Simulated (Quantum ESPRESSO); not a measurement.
# Collinear magnetic orders of GeRh with Quantum ESPRESSO

A self-consistent run ends on one state, which hangs on the start. Several orders of GeRh are started in Quantum ESPRESSO and their energies compared.

Main program and level: Quantum ESPRESSO 7.5; PBE; plane waves with GBRV 1.5 PBE potentials, no spin-orbit coupling.

This is a report of a sequence of runs, with most program output left out.

## (1) Starting point

The structure is cubic, space group P2_13 (No. 198). Conventional cell: a = 4.908 Å, b = 4.908 Å, c = 4.908 Å, α = 90.00°, β = 90.00°, γ = 90.00°. Ge has 4 Rh at 2.42 to 2.47 Å nearest. Rh has 4 Ge at 2.42 to 2.47 Å nearest. Farther neighbours are not listed.

The cell comes from Materials Project 2023-11-01, a database of computed structures, and need not be the stable phase.

## (2) Run 1 (ferro ++++)

The signs are those of the starting moments on the seeded atoms, the atoms that are given a moment.

The input, pw.in:

```
&CONTROL
  calculation = 'scf'
  prefix = 'pwscf'
  outdir = './tmp'
  pseudo_dir = './pseudo'
  disk_io = 'nowf'
/
&SYSTEM
  ibrav = 0
  celldm(1) = 8
  nat = 8
  ntyp = 2
  ecutwfc = 40
  ecutrho = 280
  nbnd = 74
  occupations = 'smearing'
  smearing = 'fd'
  degauss = 0.00367493
  nspin = 2
  starting_magnetization(1) = 0
  starting_magnetization(2) = 0.0667
/
&ELECTRONS
  conv_thr = 1.6d-08
  electron_maxstep = 150
  mixing_beta = 0.3
/
ATOMIC_SPECIES
Ge     72.6300 ge_pbe_v1.4.uspp.F.UPF
Rh    102.9055 rh_pbe_v1.4.uspp.F.UPF
CELL_PARAMETERS alat
   1.1594388724772    0.0000000000000    0.0000000000000
   0.0000000000000    1.1594388724772    0.0000000000000
   0.0000000000000    0.0000000000000    1.1594388724772
ATOMIC_POSITIONS crystal
Ge      0.1662818700    0.3337181300    0.6662818700
Ge      0.3337181300    0.6662818700    0.1662818700
Ge      0.6662818700    0.1662818700    0.3337181300
Ge      0.8337181300    0.8337181300    0.8337181300
Rh      0.8822094400    0.6177905600    0.3822094400
Rh      0.6177905600    0.3822094400    0.8822094400
Rh      0.3822094400    0.8822094400    0.6177905600
Rh      0.1177905600    0.1177905600    0.1177905600
K_POINTS automatic
6 6 6 0 0 0
```

Started as:

```console
$ OMP_NUM_THREADS=1 mpirun -n 4 pw.x -nk 4 -in pw.in > pw.out
```

Elapsed: 60 s, on 4 MPI ranks of Intel Xeon Platinum 8375C at 2.90GHz (Ice Lake), shared host; peak memory 0.76 GiB; 4 min of CPU time.

Spin moment in the atom's sphere by atom:

| atom | spin moment in the atom's sphere (μB) |
| --- | --- |
| Ge1 | 0.0000 |
| Ge2 | 0.0000 |
| Ge3 | 0.0000 |
| Ge4 | 0.0000 |
| Rh5 | 0.0001 |
| Rh6 | 0.0001 |
| Rh7 | 0.0001 |
| Rh8 | 0.0001 |

Numbers from this step:

```
smearing term TS       : 0.01082 eV
magnetization          : 0 μB
absolute magnetization : 0 μB
final state            : non-magnetic
```

## (3) Start 2: antiferro ++−−

pw.in: that of step 2 with these lines changed.

```diff
@@ -11,6 +11,6 @@
   nat = 8
-  ntyp = 2
+  ntyp = 3
   ecutwfc = 40
   ecutrho = 280
-  nbnd = 74
+  nbnd = 72
   occupations = 'smearing'
@@ -21,2 +21,3 @@
   starting_magnetization(2) = 0.0667
+  starting_magnetization(3) = -0.0667
 /
@@ -29,3 +30,4 @@
 Ge     72.6300 ge_pbe_v1.4.uspp.F.UPF
-Rh    102.9055 rh_pbe_v1.4.uspp.F.UPF
+Rh1   102.9055 rh_pbe_v1.4.uspp.F.UPF
+Rh2   102.9055 rh_pbe_v1.4.uspp.F.UPF
 CELL_PARAMETERS alat
@@ -39,6 +41,6 @@
 Ge      0.8337181300    0.8337181300    0.8337181300
-Rh      0.8822094400    0.6177905600    0.3822094400
-Rh      0.6177905600    0.3822094400    0.8822094400
-Rh      0.3822094400    0.8822094400    0.6177905600
-Rh      0.1177905600    0.1177905600    0.1177905600
+Rh1     0.8822094400    0.6177905600    0.3822094400
+Rh1     0.6177905600    0.3822094400    0.8822094400
+Rh2     0.3822094400    0.8822094400    0.6177905600
+Rh2     0.1177905600    0.1177905600    0.1177905600
 K_POINTS automatic
```

The job ended after 3.2 min (4 MPI ranks; peak memory 1.3 GiB; 13 min of CPU time).

Spin moment in the atom's sphere by atom:

| atom | spin moment in the atom's sphere (μB) |
| --- | --- |
| Ge1 | 0.0000 |
| Ge2 | 0.0000 |
| Ge3 | 0.0000 |
| Ge4 | 0.0000 |
| Rh5 | 0.0001 |
| Rh6 | 0.0001 |
| Rh7 | -0.0001 |
| Rh8 | -0.0001 |

This step gave:

| Property | Result |
| --- | --- |
| smearing term TS | 0.01082 eV |
| magnetization | 0 μB |
| absolute magnetization | 0 μB |
| final state | non-magnetic |

## (4) Run 3 (ferri +++−)

pw.in: that of step 3 with these lines changed.

```diff
@@ -14,3 +14,3 @@
   ecutrho = 280
-  nbnd = 72
+  nbnd = 73
   occupations = 'smearing'
@@ -43,3 +43,3 @@
 Rh1     0.6177905600    0.3822094400    0.8822094400
-Rh2     0.3822094400    0.8822094400    0.6177905600
+Rh1     0.3822094400    0.8822094400    0.6177905600
 Rh2     0.1177905600    0.1177905600    0.1177905600
```

Run time: 1.8 min. Hardware: 4 MPI ranks; peak memory 1 GiB; 7.1 min of CPU time.

Spin moment in the atom's sphere by atom:

| atom | spin moment in the atom's sphere (μB) |
| --- | --- |
| Ge1 | 0.0000 |
| Ge2 | 0.0000 |
| Ge3 | 0.0000 |
| Ge4 | 0.0000 |
| Rh5 | 0.0000 |
| Rh6 | 0.0000 |
| Rh7 | 0.0000 |
| Rh8 | -0.0002 |

Read from the output:

```
smearing term TS       : 0.01082 eV
magnetization          : 0 μB
absolute magnetization : 0 μB
final state            : non-magnetic
```

## (5) Start 4: no spin polarisation

The input, pw.in:

```
&CONTROL
  calculation = 'scf'
  prefix = 'pwscf'
  outdir = './tmp'
  pseudo_dir = './pseudo'
  disk_io = 'nowf'
/
&SYSTEM
  ibrav = 0
  celldm(1) = 8
  nat = 8
  ntyp = 2
  ecutwfc = 40
  ecutrho = 280
  nbnd = 72
  occupations = 'smearing'
  smearing = 'fd'
  degauss = 0.00367493
/
&ELECTRONS
  conv_thr = 1.6d-08
  electron_maxstep = 150
  mixing_beta = 0.3
/
ATOMIC_SPECIES
Ge     72.6300 ge_pbe_v1.4.uspp.F.UPF
Rh    102.9055 rh_pbe_v1.4.uspp.F.UPF
CELL_PARAMETERS alat
   1.1594388724772    0.0000000000000    0.0000000000000
   0.0000000000000    1.1594388724772    0.0000000000000
   0.0000000000000    0.0000000000000    1.1594388724772
ATOMIC_POSITIONS crystal
Ge      0.1662818700    0.3337181300    0.6662818700
Ge      0.3337181300    0.6662818700    0.1662818700
Ge      0.6662818700    0.1662818700    0.3337181300
Ge      0.8337181300    0.8337181300    0.8337181300
Rh      0.8822094400    0.6177905600    0.3822094400
Rh      0.6177905600    0.3822094400    0.8822094400
Rh      0.3822094400    0.8822094400    0.6177905600
Rh      0.1177905600    0.1177905600    0.1177905600
K_POINTS automatic
6 6 6 0 0 0
```

The job ended after 28 s (4 MPI ranks; peak memory 0.71 GiB; 1.9 min of CPU time).

Read from the output:

| Property | Result |
| --- | --- |
| smearing term TS | 0.01082 eV |
| final state | non-magnetic (no spin polarisation) |

## (6) The states side by side

An order is kept where moments of 0.15 μB or more survive with the typed signs; meshes match where a doubled cell samples the same k points as the first cell.

Orders:

| start | final state | typed order kept | energy over the lowest (meV a seeded atom) | largest site moment (μB) | net moment (μB a cell of the first run) | mesh matched | CPU time (s) |
| --- | --- | --- | --- | --- | --- | --- | --- |
| ferro ++++ | non-magnetic | no | 0.06542 | 0 | 0 | yes | 241 |
| antiferro ++-- | non-magnetic | no | 0.06545 | 0 | 0 | yes | 769.2 |
| ferri +++- | non-magnetic | no | 0.06544 | 0 | 0 | yes | 428.6 |
| no spin polarisation | non-magnetic | - | 0 | 0 | 0 | yes | 111.6 |

## (7) Results

| Quantity | Value |
| --- | --- |
| lowest state found | non-magnetic (from ferro ++++, antiferro ++--, ferri +++- and no spin polarisation) |
| largest site moment | 0 μB |

In words: The lowest state carries no moment, and no start kept one. This is the lowest of 4 collinear or spinless starts, no proof of the ground state.

[Logs and program files are shortened in this print: banners, set-up blocks, solver, clock and traceback lines can be left out without a mark of their own.]

[Logs are printed without paths, hosts, clocks, repeated set-up lines and the standing remarks that a program may print on its own settings, such as how far it seeks lower states.]

[Hosts, paths, dates, database ids (printed as entryN), source tags and the programs' standing remarks are cut or masked in the printed files.]

[Where a cell is said to come from a database of computed structures, the database is the Materials Project.]
